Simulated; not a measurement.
# The complex V_N-Cd_Al in AlN (P6_3mc) at charge +1

Aim: the structure, spin and electronic states of V_N-Cd_Al in AlN (P6_3mc) with charge +1. The model is a cell of 72 host atoms with 1 site emptied and Cd put on another atom's site.

Main program and level: unnamed code; plane-wave PAW DFT, r2SCAN; relaxation and single points of a defect supercell at fixed charge in a uniform background.

### 1. Starting point

The cell holds 71 atoms: 35 Al, 35 N and 1 Cd. Cell: a = 9.320 Å, b = 9.320 Å, c = 9.956 Å, α = 90.0°, β = 90.0°, γ = 120.0°. It derives from AlN (space group P6_3mc). Nearest the centre at fractional (0.667, 0.500, 0.470): Cd57 at 0.94 Å, Al33 at 2.37 Å, N63 at 2.37 Å, Al26 at 2.39 Å, N66 at 2.39 Å, N58 at 2.39 Å, Al34 at 2.39 Å, N59 at 2.92 Å. The cell carries charge +1.

As a file:

```xyz
71
Lattice="9.3196 0.0000 0.0000 -4.6598 8.0710 0.0000 0.0000 0.0000 9.9565" Properties=species:S:1:pos:R:3 pbc="T T T"
Al    1.5533    0.8968    2.4852
Al    0.0000    1.7936    4.9743
N     1.5533    0.8968    4.3848
N     0.0000    1.7936    1.8957
Al    1.5533    0.8968    7.4634
Al    0.0000    1.7936    9.9525
N     1.5533    0.8968    9.3631
N     0.0000    1.7936    6.8739
Al    0.0000    3.5871    2.4852
Al   -1.5533    4.4839    4.9743
N     0.0000    3.5871    4.3848
N    -1.5533    4.4839    1.8957
Al    0.0000    3.5871    7.4634
Al   -1.5533    4.4839    9.9525
N     0.0000    3.5871    9.3631
N    -1.5533    4.4839    6.8739
Al   -1.5533    6.2774    2.4852
Al   -3.1065    7.1742    4.9743
N    -1.5533    6.2774    4.3848
N    -3.1065    7.1742    1.8957
Al   -1.5533    6.2774    7.4634
Al   -3.1065    7.1742    9.9525
N    -1.5533    6.2774    9.3631
N    -3.1065    7.1742    6.8739
Al    4.6598    0.8968    2.4852
Al    3.1065    1.7936    4.9743
N     4.6598    0.8968    4.3848
N     3.1065    1.7936    1.8957
Al    4.6598    0.8968    7.4634
Al    3.1065    1.7936    9.9525
N     4.6598    0.8968    9.3631
N     3.1065    1.7936    6.8739
Al    3.1065    3.5871    2.4852
Al    1.5533    4.4839    4.9743
N     1.5533    4.4839    1.8957
Al    3.1065    3.5871    7.4634
Al    1.5533    4.4839    9.9525
N     3.1065    3.5871    9.3631
N     1.5533    4.4839    6.8739
Al    1.5533    6.2774    2.4852
Al    0.0000    7.1742    4.9743
N     1.5533    6.2774    4.3848
N     0.0000    7.1742    1.8957
Al    1.5533    6.2774    7.4634
Al    0.0000    7.1742    9.9525
N     1.5533    6.2774    9.3631
N     0.0000    7.1742    6.8739
Al    7.7663    0.8968    2.4852
Al    6.2130    1.7936    4.9743
N     7.7663    0.8968    4.3848
N     6.2130    1.7936    1.8957
Al    7.7663    0.8968    7.4634
Al    6.2130    1.7936    9.9525
N     7.7663    0.8968    9.3631
N     6.2130    1.7936    6.8739
Al    6.2130    3.5871    2.4852
Cd    4.6598    4.4839    4.9743
N     6.2130    3.5871    4.3848
N     4.6598    4.4839    1.8957
Al    6.2130    3.5871    7.4634
Al    4.6598    4.4839    9.9525
N     6.2130    3.5871    9.3631
N     4.6598    4.4839    6.8739
Al    4.6598    6.2774    2.4852
Al    3.1065    7.1742    4.9743
N     4.6598    6.2774    4.3848
N     3.1065    7.1742    1.8957
Al    4.6598    6.2774    7.4634
Al    3.1065    7.1742    9.9525
N     4.6598    6.2774    9.3631
N     3.1065    7.1742    6.8739
```

Screening for the image-charge correction: ε∞ = (4.49, 4.49, 4.72), ε0 = (8.15, 8.15, 9.65), computed on the host (DFPT, PBEsol, on the r2SCAN cell), and a cell off the functional's own equilibrium shifts the ionic part.

The cell's shortest repeat is 9.3 Å.

The total moment is held at 1 μB.

### 2. Relaxation, r2SCAN

Random displacements of about 0.05 Å break the site symmetry at the start, so that the relaxation can reach a distorted minimum if there is one. Forces are taken at one point at (¼, ¼, ¼). The cell holds 1 electron fewer than the neutral one, with a uniform background that keeps it neutral on the whole. The electron count is odd, so at least one spin is unpaired; this run locks the moment at 1 μB.

The input, qp1_M1.relax/input.yaml:

```yaml
crystal:
  lattice:
    - [3.10652185, 3.0e-08, 0.0]
    - [-1.55326095, 2.69032682, 0.0]
    - [0.0, 0.0, 4.97823886]
  atoms:
    - { symbol: Al, position: [0.66666667, 0.33333333, 0.49920333] }
    - { symbol: Al, position: [0.33333333, 0.66666667, 0.99920333] }
    - { symbol: "N", position: [0.66666667, 0.33333333, 0.88079667] }
    - { symbol: "N", position: [0.33333333, 0.66666667, 0.38079667] }
  supercell: [3, 3, 2]
  defects: [{ vacancy: 34 }, { substitution: { at: 57, symbol: Cd } }]
total_charge: 1
basis:
  ecutwfc: 500
  xc_grid: 2
hamiltonian:
  xc: r2scan
  pseudopotentials: { kind: paw, paw: { folder: soft_1 } }
kpoints:
  mp_grid: { grid: [1, 1, 1], shift: [0.25, 0.25, 0.25] }
magnetization:
  spin_polarized: true
  initial_magnetization: 1
  spin_locking: { lock_magnetization: hard }
scf:
  occupations: { method: fixed }
  max_iter: 80
output:
  forces: true
  charged_corrections:
    epsilon: [4.49, 4.49, 4.72]
    static_epsilon: [8.15, 8.15, 9.65]
    defect_position: [0.666667, 0.5, 0.47]
relax:
  f_tol: 0.02
  max_steps: 80
  random_displacement: { amplitude: 0.05, seed: 3999 }
checkpoint:
  write: "../qp1_M1.relax.run"
  compress: false
  write_wavefunctions: true
  write_every: 100000
```

Launch:

```console
dft run input.yaml --threads 8 --pin off --max-ram 15073MiB --backend cpu --events-out ev --progress --plain --runs-dir out
```

Numbers of over 12 decimals in the logs are rounded to 6 here.

Log:

```text
[... repeated set-up lines and file paths are left out, and long positions are rounded to six places ...]
Warning: This run holds its total moment fixed (magnetization.spin_locking.lock_magnetization: hard) and mixes its density by anderson or broyden (scf.mixing.algorithm, typed or taken by auto). [...]
Engine: dft, aarch64-unknown-linux-gnu
Pseudopotentials: kind: paw
Pseudopotential: Al, paw, valence charge 3, recommended cutoff 500 eV (meta_gga), soft_1/Al.paw
Pseudopotential: N, paw, valence charge 5, recommended cutoff 500 eV (meta_gga), soft_1/N.paw
Pseudopotential: Cd, paw, valence charge 20, recommended cutoff 500 eV (meta_gga), soft_1/Cd.paw
Functional definition: r2SCAN
  parameter k0 = 0.174
  parameter k1 = 0.065
  parameter a1 = 4.9479
  exchange = r2scan_x(k0 = k0, k1 = k1, a1 = a1)
  correlation = r2scan_c
Crystal: 71 atoms, lattice volume = 748.907 Å³
Basis set: ecut = 500 eV, 18913 PW (Γ), exchange–correlation on 144×144×150 points (8 copies of the dense FFT grid, shifted against one another)
Bands: 221, of which v1, the nominal top of the filled ones, is band 150 counted from 1 (149 counted from 0)
Symmetry: 1 space group operations
k-points: 1
Non-local potential: Al, projectors of the file, l = 0: 2, l = 1: 2, l = 2: 1
Non-local potential: N, projectors of the file, l = 0: 2, l = 1: 2, l = 2: 1
Non-local potential: Cd, projectors of the file, l = 0: 3, l = 1: 2, l = 2: 2, l = 3: 1
PAW form: soft (Blöchl's): semilocal exchange-correlation on the pseudo side does not see the compensation charge
PAW frozen core: Al, regenerated for the run's functional (the file was generated under x = pbe(κ = 0.804, μ = 0.219515), c = pbe(β = 0.066725))
PAW frozen core: N, regenerated for the run's functional (the file was generated under x = pbe(κ = 0.804, μ = 0.219515), c = pbe(β = 0.066725))
PAW frozen core: Cd, regenerated for the run's functional (the file was generated under x = pbe(κ = 0.804, μ = 0.219515), c = pbe(β = 0.066725))
PAW one-centre angular grid: Al, 302 points (default); XC on 160 Gauss nodes
PAW one-centre angular grid: N, 302 points (default); XC on 160 Gauss nodes
PAW one-centre angular grid: Cd, 590 points (default); XC on 160 Gauss nodes
Initial density: superposition of atomic densities (chi_scale 0.1, normalization cell, long waves kept (reshape's long-wave potential 0.57 eV rms))
Starting moments: Σ|m| = 1 μB on 71 of 71 sites
Initial wavefunctions: pseudopotential atomic-orbital guess
Functional: x = r2scan, c = r2scan; τ floored in thin density (d = 2e-4 eV/Å³)
SCF iter   1: F=—  HF=-40805.518551 eV  |F-HF|=—  |Δ(HF+E_count)|=         —  Δρ=6.88e-2 (↑6.85e-2 ↓6.88e-2)  dr2=1.80e2  dr2_τ=4.80e0  dr2_m=5.49e-2  M=1.000 μB ∫|m|=1.008 μB  β_m=1.20  ethr=3.10e-3  ⟨swp⟩=5.0  Hψ=1418  notcnv=0  defer=136
preconditioner: auto → Resta (q_TF=auto, 2.341 Å⁻¹)  ε∞=3.3  [insulator: Δε(μ)=1.122 eV  Ē_g=15.254 eV  n_scr=162 (ndim 8)  ℏωp=23.1 eV  f_vac=0.000  ε∞_Penn≈3.3]
spin=Collinear: Resta preconditioning applied to the charge; magnetization (m = ρ↑ − ρ↓) channel mixes plain (no charge-response kernel on spin).
SCF iter   2: F=—  HF=-40769.221401 eV  |F-HF|=—  |Δ(HF+E_count)|=    3.63e1  Δρ=3.52e-2 (↑3.52e-2 ↓3.51e-2)  dr2=4.90e1  dr2_τ=3.98e-1  dr2_m=2.18e-3  M=1.000 μB ∫|m|=1.094 μB  β_m=1.20  ethr=3.10e-3  ⟨swp⟩=3.0  Hψ=772  notcnv=0  defer=136  κ⁻¹=1.0e0(r=1)
SCF iter   3: F=—  HF=-40763.544573 eV  |F-HF|=—  |Δ(HF+E_count)|=    5.68e0  Δρ=1.75e-2 (↑1.75e-2 ↓1.75e-2)  dr2=5.97e0  dr2_τ=6.02e-2  dr2_m=2.88e-3  M=1.000 μB ∫|m|=1.141 μB  β_m=1.20  ethr=3.10e-3  ⟨swp⟩=3.0  Hψ=692  notcnv=0  defer=136  κ⁻¹=6.0e-2(r=2)
SCF iter   4: F=—  HF=-40764.100765 eV  |F-HF|=—  |Δ(HF+E_count)|=   5.56e-1  Δρ=1.18e-2 (↑1.17e-2 ↓1.18e-2)  dr2=2.18e0  dr2_τ=3.00e-2  dr2_m=4.37e-4  M=1.000 μB ∫|m|=1.142 μB  β_m=1.20  ethr=2.00e-3  ⟨swp⟩=2.0  Hψ=389  notcnv=0  defer=138  κ⁻¹=6.2e-3(r=3)
SCF iter   5: F=—  HF=-40764.287805 eV  |F-HF|=—  |Δ(HF+E_count)|=   1.87e-1  Δρ=1.56e-3 (↑1.53e-3 ↓1.56e-3)  dr2=5.71e-2  dr2_τ=8.55e-4  dr2_m=6.41e-4  M=1.000 μB ∫|m|=1.171 μB  β_m=1.20  ethr=7.30e-4  ⟨swp⟩=3.0  Hψ=686  notcnv=0  defer=138  κ⁻¹=1.8e-4(r=4)
SCF iter   6: F=—  HF=-40764.298138 eV  |F-HF|=—  |Δ(HF+E_count)|=   1.03e-2  Δρ=1.04e-3 (↑8.85e-4 ↓1.04e-3)  dr2=2.30e-2  dr2_τ=3.13e-4  dr2_m=4.55e-4  M=1.000 μB ∫|m|=1.133 μB  β_m=1.20  ethr=1.91e-5  ⟨swp⟩=3.0  Hψ=537  notcnv=0  defer=139  κ⁻¹=1.6e-4(r=5)
SCF iter   7: F=—  HF=-40764.304559 eV  |F-HF|=—  |Δ(HF+E_count)|=   6.42e-3  Δρ=1.92e-3 (↑5.29e-4 ↓1.92e-3)  dr2=6.80e-2  dr2_τ=4.51e-4  dr2_m=4.66e-3  M=1.000 μB ∫|m|=1.133 μB  β_m=1.20  ethr=7.70e-6  ⟨swp⟩=3.0  Hψ=537  notcnv=0  defer=139  κ⁻¹=7.5e-5(r=6)
SCF iter   8: F=—  HF=-40764.301837 eV  |F-HF|=—  |Δ(HF+E_count)|=   2.72e-3  Δρ=1.10e-3 (↑4.74e-4 ↓1.10e-3)  dr2=2.27e-2  dr2_τ=1.89e-4  dr2_m=1.46e-3  M=1.000 μB ∫|m|=1.130 μB  β_m=1.20  ethr=7.70e-6  ⟨swp⟩=3.0  Hψ=550  notcnv=0  defer=139  κ⁻¹=6.3e-6(r=7)
SCF iter   9: F=—  HF=-40764.300764 eV  |F-HF|=—  |Δ(HF+E_count)|=   1.07e-3  Δρ=8.72e-4 (↑3.16e-4 ↓8.72e-4)  dr2=1.34e-2  dr2_τ=1.29e-4  dr2_m=1.17e-3  M=1.000 μB ∫|m|=1.134 μB  β_m=1.20  ethr=7.58e-6  ⟨swp⟩=3.0  Hψ=551  notcnv=0  defer=139  κ⁻¹=3.7e-6(r=8)
SCF iter  10: F=—  HF=-40764.299804 eV  |F-HF|=—  |Δ(HF+E_count)|=   9.60e-4  Δρ=1.03e-3 (↑2.06e-4 ↓1.03e-3)  dr2=1.74e-2  dr2_τ=1.80e-4  dr2_m=1.87e-3  M=1.000 μB ∫|m|=1.137 μB  β_m=1.20  ethr=4.50e-6  ⟨swp⟩=3.0  Hψ=628  notcnv=0  defer=139  κ⁻¹=4.1e-6(r=8)
SCF iter  11: F=—  HF=-40764.298476 eV  |F-HF|=—  |Δ(HF+E_count)|=   1.33e-3  Δρ=1.28e-3 (↑1.99e-4 ↓1.28e-3)  dr2=2.58e-2  dr2_τ=2.70e-4  dr2_m=2.93e-3  M=1.000 μB ∫|m|=1.144 μB  β_m=1.20  ethr=4.50e-6  ⟨swp⟩=3.0  Hψ=551  notcnv=0  defer=139  κ⁻¹=1.9e-5(r=8)
SCF iter  12: F=—  HF=-40764.301513 eV  |F-HF|=—  |Δ(HF+E_count)|=   3.04e-3  Δρ=7.54e-4 (↑1.62e-4 ↓7.54e-4)  dr2=9.09e-3  dr2_τ=9.86e-5  dr2_m=1.03e-3  M=1.000 μB ∫|m|=1.134 μB  β_m=1.20  ethr=4.50e-6  ⟨swp⟩=3.0  Hψ=614  notcnv=0  defer=139  κ⁻¹=5.3e-6(r=8)
SCF iter  13: F=—  HF=-40764.303849 eV  |F-HF|=—  |Δ(HF+E_count)|=   2.34e-3  Δρ=1.01e-3 (↑8.39e-5 ↓1.01e-3)  dr2=1.60e-2  dr2_τ=1.58e-4  dr2_m=1.75e-3  M=1.000 μB ∫|m|=1.138 μB  β_m=1.20  ethr=3.04e-6  ⟨swp⟩=3.0  Hψ=756  notcnv=0  defer=139  κ⁻¹=1.3e-4(r=8)
SCF iter  14: F=—  HF=-40764.308475 eV  |F-HF|=—  |Δ(HF+E_count)|=   4.63e-3  Δρ=1.85e-3 (↑7.03e-5 ↓1.85e-3)  dr2=5.77e-2  dr2_τ=5.04e-4  dr2_m=5.75e-3  M=1.000 μB ∫|m|=1.153 μB  β_m=1.20  ethr=3.04e-6  ⟨swp⟩=3.0  Hψ=691  notcnv=0  defer=139  κ⁻¹=8.1e-5(r=8)
[...]
SCF iter   2: F=—  HF=-40769.785681 eV  |F-HF|=—  |Δ(HF+E_count)|=   6.87e-4  Δρ=2.41e-4 (↑2.41e-4 ↓2.41e-4)  dr2=2.07e-3  dr2_τ=4.28e-6  dr2_m=1.14e-7  M=1.000 μB ∫|m|=1.120 μB  β_m=1.20  ethr=1.20e-6  ⟨swp⟩=1.5  Hψ=459  notcnv=0  defer=139  κ⁻¹=1.0e0(r=1)
SCF iter   3: F=—  HF=-40769.785069 eV  |F-HF|=—  |Δ(HF+E_count)|=   6.12e-4  Δρ=9.16e-5 (↑9.16e-5 ↓9.15e-5)  dr2=2.46e-4  dr2_τ=1.95e-6  dr2_m=1.30e-7  M=1.000 μB ∫|m|=1.119 μB  β_m=1.20  ethr=6.93e-7  ⟨swp⟩=3.0  Hψ=593  notcnv=0  defer=135  κ⁻¹=2.2e-1(r=2)
SCF iter   4: F=—  HF=-40769.785046 eV  |F-HF|=—  |Δ(HF+E_count)|=   2.34e-5  Δρ=4.44e-5 (↑4.41e-5 ↓4.44e-5)  dr2=2.83e-5  dr2_τ=2.88e-7  dr2_m=2.46e-8  M=1.000 μB ∫|m|=1.119 μB  β_m=1.20  ethr=8.23e-8  ⟨swp⟩=2.0  Hψ=574  notcnv=0  defer=135  κ⁻¹=1.3e-3(r=3)
SCF iter   5: F=—  HF=-40769.784557 eV  |F-HF|=—  |Δ(HF+E_count)|=   4.89e-4  Δρ=1.50e-5 (↑1.50e-5 ↓1.50e-5)  dr2=3.39e-6  dr2_τ=4.83e-8  dr2_m=3.37e-8  M=1.000 μB ∫|m|=1.120 μB  β_m=1.20  ethr=9.47e-9  ⟨swp⟩=2.0  Hψ=528  notcnv=0  defer=135  κ⁻¹=3.0e-4(r=4)
SCF iter   6: F=—  HF=-40769.784558 eV  |F-HF|=—  |Δ(HF+E_count)|=   9.45e-7  Δρ=5.04e-6 (↑4.95e-6 ↓5.04e-6)  dr2=4.07e-7  dr2_τ=6.23e-9  dr2_m=1.05e-8  M=1.000 μB ∫|m|=1.120 μB  β_m=1.20  ethr=1.13e-9  ⟨swp⟩=2.5  Hψ=585  notcnv=0  defer=135  κ⁻¹=1.2e-4(r=5)
SCF iter   7: F=—  HF=-40769.784558 eV  |F-HF|=—  |Δ(HF+E_count)|=   3.46e-7  Δρ=2.34e-6 (↑2.34e-6 ↓2.34e-6)  dr2=6.93e-8  dr2_τ=1.35e-9  dr2_m=5.75e-10  M=1.000 μB ∫|m|=1.120 μB  β_m=1.20  ethr=3.34e-11  ⟨swp⟩=3.0  Hψ=1040  notcnv=0  κ⁻¹=8.8e-6(r=6)
SCF iter   8: F=-40769.784558 eV  HF=-40769.784558 eV  |F-HF|=2.61e-8  |Δ(HF+E_count)|=   9.81e-8  Δρ=1.44e-6 (↑1.44e-6 ↓1.44e-6)  dr2=2.14e-8  dr2_τ=4.21e-10  dr2_m=1.15e-10  M=1.000 μB ∫|m|=1.120 μB  ethr=2.32e-11  ⟨swp⟩=3.0  Hψ=970  notcnv=0
SCF 9 converged in 8 iterations: F = -40769.784558 eV  dr2 = 2.14e-8
relax step   9: F+E_penalty+E_count = -40769.78455808 eV  Δ(F+E_penalty+E_count) = -8.408e-4 eV  max|allowed force component| = 1.711e-2 eV/Å  Δτ_max = 0.0043 Å  (8 SCF iters, accepted)
NSCF: frozen V_eff on 1 k-points
the band table was solved once a step of the walk had ended and its energy, with any forces and stress, was formed, with the checks that follow a solve (2396 applications of the Hamiltonian). They found nothing against the state; [...]
iter 1 solved again at ethr=7.18e-12 eV; its pass at ethr=3.10e-3 eV (dr2=2.15e-8 eV) is discarded
SCF iter   1: F=—  HF=-40769.784558 eV  |F-HF|=—  |Δ(HF+E_count)|=         —  Δρ=1.44e-6 (↑1.44e-6 ↓1.44e-6)  dr2=2.15e-8  dr2_τ=4.22e-10  dr2_m=1.15e-10  M=1.000 μB ∫|m|=1.120 μB  β_m=1.20  ethr=7.18e-12  ⟨swp⟩=1.0  Hψ=1234  notcnv=0
SCF iter   2: F=-40769.784558 eV  HF=-40769.784558 eV  |F-HF|=1.62e-8  |Δ(HF+E_count)|=   1.19e-8  Δρ=1.06e-6 (↑1.06e-6 ↓1.06e-6)  dr2=1.20e-8  dr2_τ=2.39e-10  dr2_m=4.33e-12  M=1.000 μB ∫|m|=1.120 μB  ethr=7.18e-12  ⟨swp⟩=2.0  Hψ=749  notcnv=0
SCF 10 converged in 2 iterations: F = -40769.784558 eV  dr2 = 1.20e-8
NSCF: frozen V_eff on 1 k-points
the band table was solved once a step of the walk had ended and its energy, with any forces and stress, was formed, with the checks that follow a solve (1566 applications of the Hamiltonian). They found nothing against the state; [...]
SCF converged after 2 iterations
Stability not checked: this state was not tested for a lower state beside it, because the mixer in use, unlike msr1, does not test its closes by its own steps (another_mixer; see scf.mixing.algorithm and scf.lower_state_search)
Magnetization: 1.0000 μB (150.0000 up, 149.0000 down)
Absolute magnetization: 1.1324 μB (∫|ρ↑−ρ↓|, with the PAW one-centre terms)
Spin contamination: 0.0045 ħ² per cell (⟨S²⟩ above its minimum at these occupations)
Per-site moments (μB) at R_I (Å): [(-0.000119286, 0.775525), (-4.4103787611358424e-5, 0.774973), (0.035516, 0.755429), [... 68 left out ...]
Free energy (F): -40769.784558 eV
Harris-Foulkes:  -40769.784558 eV  (|F-HF|=1.62e-8)
Internal energy: -40769.784558 eV  (E = F + TS)
E sigma→0 (E₀):  -40769.784558 eV
Fermi energy:    7.697053 (↑ 7.697053, ↓ 7.383342) eV
--- Per-component energies (eV) ---
  E_band       = -77.783415
  E_kinetic    = 5955.753236
  E_local      = -12015.873939  (includes V_loc(G=0)·N_el)
  E_nonlocal   = 1648.599224
  E_hartree    = 4935.284979
  E_xc         = -3512.056125
  E_vxc        = -4333.167178  (∫ρ·V_xc dr)
  E_paw        = -25294.820491  (= ΣΔE_a)
  E_vpaw       = -1438.190820  (= ΣTr[D̂ρ^β])
  E_aug_tail   = 0.000335  (compensation charges beyond the density's cutoff)
  E_vtau       = 234.525688  (kinetic-family band-sum trace: ∫τ·v_τ [+ j·A + Jᵃ·Aᵃ] dr)
  E_ewald      = -12482.968462
  E_core_change = -3.703316  (= ΣΔE_core)
  E_smearing   = -0.000000  (= −TS)
  E_closure    = -0.000000  (closes the sum)
  E_deformation_potential = 17.299993  (in the stress; not in F)
  Σ components = -40769.784558   (vs F -40769.784558, Δ=0.00e0)
--- Forces (eV/Å), atoms counted from 1 ---
  atom   1  Al     0.00150653     0.00325361    -0.00385296
  atom   2  Al    -0.00223268    -0.00098729     0.00132199
  [... 23 atoms left out ...]
  atom  26  Al     0.00552305     0.00579242     0.00649495
  [... 6 atoms left out ...]
  atom  33  Al    -0.00377914    -0.00220197     0.00107460
  atom  34  Al     0.00697236    -0.00061839     0.00481029
  [... 1 atom left out ...]
  atom  36  Al     0.00264972     0.00051153     0.00352546
  [... 20 atoms left out ...]
  atom  57  Cd     0.00395989    -0.00119441    -0.01478282
  atom  58  N     -0.00131057     0.00173111     0.00662071
  atom  59  N      0.00317866     0.00107642     0.00098442
  [... 3 atoms left out ...]
  atom  63  N      0.00085656    -0.00248617     0.01749533
  atom  64  Al    -0.00263869    -0.00142282    -0.00466546
  [... 1 atom left out ...]
  atom  66  N      0.00007503     0.00109214     0.00414170
  [... 5 atoms left out ...]
  max |Σ_I F_I| component: 2.65e-2 eV/Å
--- Charged-cell corrections in eV (Makov–Payne, q = +1.000 e, ε = [8.150, 8.150, 9.650]) ---
  F (periodic)     = -40769.784558  (uncorrected; the corrections below are reported, never added to it)
  E_corr1          = +0.262777  (monopole, q²α_M/2ε̄L, of the cell on which ε is isotropic)
  F Makov-Payne    = -40769.521781  (F + E_corr1; no measured alignment; for a localised charge, not one spread in a band: unchecked)
  no potential alignment in this run, which stands beside a crystal: run the host's input off dft write-host-input, and read the two finished runs by dft place-levels (neither reads a slab, a wire or a sheet, whose cell leaves a vacuum)
--- Band table (eV) ---
  k-point 0 ↑: bands = ["-96.2268", "-56.4406", "-56.3478", "-56.3361", [... 213 left out ...] "17.9438", "17.9926", "18.0736", "18.1049"]
  k-point 0 ↓: bands = ["-96.2070", "-56.3978", "-56.3486", "-56.3287", [... 213 left out ...] "17.9539", "18.0046", "18.0886", "18.1173"]
--- Relaxed structure (9 steps of the walk, 8 accepted, 0 SCFs on fresh bases) ---
  F+E_penalty+E_count = -40769.78455808 eV   max|allowed force component| = 1.711e-2 eV/Å
  atoms:
    - { symbol: Al, position: [0.223208, 0.111898, 0.250814] }
    - { symbol: Al, position: [0.111257, 0.222323, 0.500525] }
    [... 23 atoms left out ...]
    - { symbol: Al, position: [0.436566, 0.202950, 0.509311] }
    [... 6 atoms left out ...]
    - { symbol: Al, position: [0.559246, 0.446484, 0.191378] }
    - { symbol: Al, position: [0.436872, 0.567254, 0.509375] }
    [... 1 atom left out ...]
    - { symbol: Al, position: [0.553462, 0.443642, 0.760503] }
    [... 20 atoms left out ...]
    - { symbol: Cd, position: [0.740635, 0.537132, 0.492440] }
    - { symbol: N, position: [0.896453, 0.434808, 0.433744] }
    - { symbol: N, position: [0.785316, 0.559357, 0.186515] }
    [... 3 atoms left out ...]
    - { symbol: N, position: [0.773236, 0.553259, 0.715091] }
    - { symbol: Al, position: [0.892255, 0.782511, 0.248030] }
    [... 1 atom left out ...]
    - { symbol: N, position: [0.896331, 0.796029, 0.433489] }
    [... 5 atoms left out ...]
```

The job ended after 2.8 min (8 threads of Arm Neoverse V2, shared host; peak memory 2.8 GiB).

Relaxation path:

| step | energy less that of the first step (eV) | largest force component (eV/Å) |
| --- | --- | --- |
| 1 | 0.0000 | 8.6363 |
| 2 | -3.7929 | 3.0536 |
| 3 | -5.2461 | 0.7431 |
| 4 | -5.3945 | 0.2959 |
| 5 | -5.4417 | 0.1706 |
| 6 | -5.4544 | 0.0903 |
| 7 | -5.4571 | 0.0738 |
| 8 | -5.4547 | 0.0956 |
| 9 | -5.4580 | 0.0171 |

Relaxation step 8 was tried and not accepted.

The atoms that moved most (Å, from the sites as typed, ahead of the random displacement, the mean shift of all atoms taken out):

| atom | dx | dy | dz | length |
| --- | --- | --- | --- | --- |
| Al33 | 0.023 | 0.013 | -0.581 | 0.582 |
| Cd57 | -0.262 | -0.152 | -0.073 | 0.312 |
| N63 | -0.034 | -0.022 | 0.244 | 0.248 |
| Al26 | 0.014 | -0.159 | 0.095 | 0.186 |
| Al34 | -0.127 | 0.091 | 0.096 | 0.183 |
| N38 | -0.022 | -0.010 | 0.166 | 0.168 |
| N66 | -0.018 | 0.144 | -0.070 | 0.161 |
| N58 | 0.113 | -0.081 | -0.068 | 0.155 |

The largest force component ends at 0.0171 eV/Å, within the tolerance of 0.02 eV/Å. The energy fell by 5.46 eV, counted from the randomly displaced start.

The atoms nearest to the centre after the run:

| atom | distance (Å) |
| --- | --- |
| Cd57 | 0.637 |
| N58 | 2.527 |
| N66 | 2.534 |
| Al34 | 2.545 |
| Al26 | 2.545 |
| N63 | 2.587 |
| Al33 | 2.906 |
| N59 | 2.981 |
| Al36 | 3.033 |

(Continued in part 2 of 2.)

[Logs are printed without paths, hosts, clocks, repeated set-up lines and the standing remarks that a program may print on its own settings, such as how far it seeks lower states.]

[Hosts, paths, dates, database ids (printed as entryN), source tags and the programs' standing remarks are cut or masked in the printed files.]

[A defect's name tells the site on which it was built; relaxed atoms can leave that site.]

[For some hosts the program warned that the k-mesh of the response run may be too coarse for force constants and the static dielectric constant; such warnings are not shown here.]
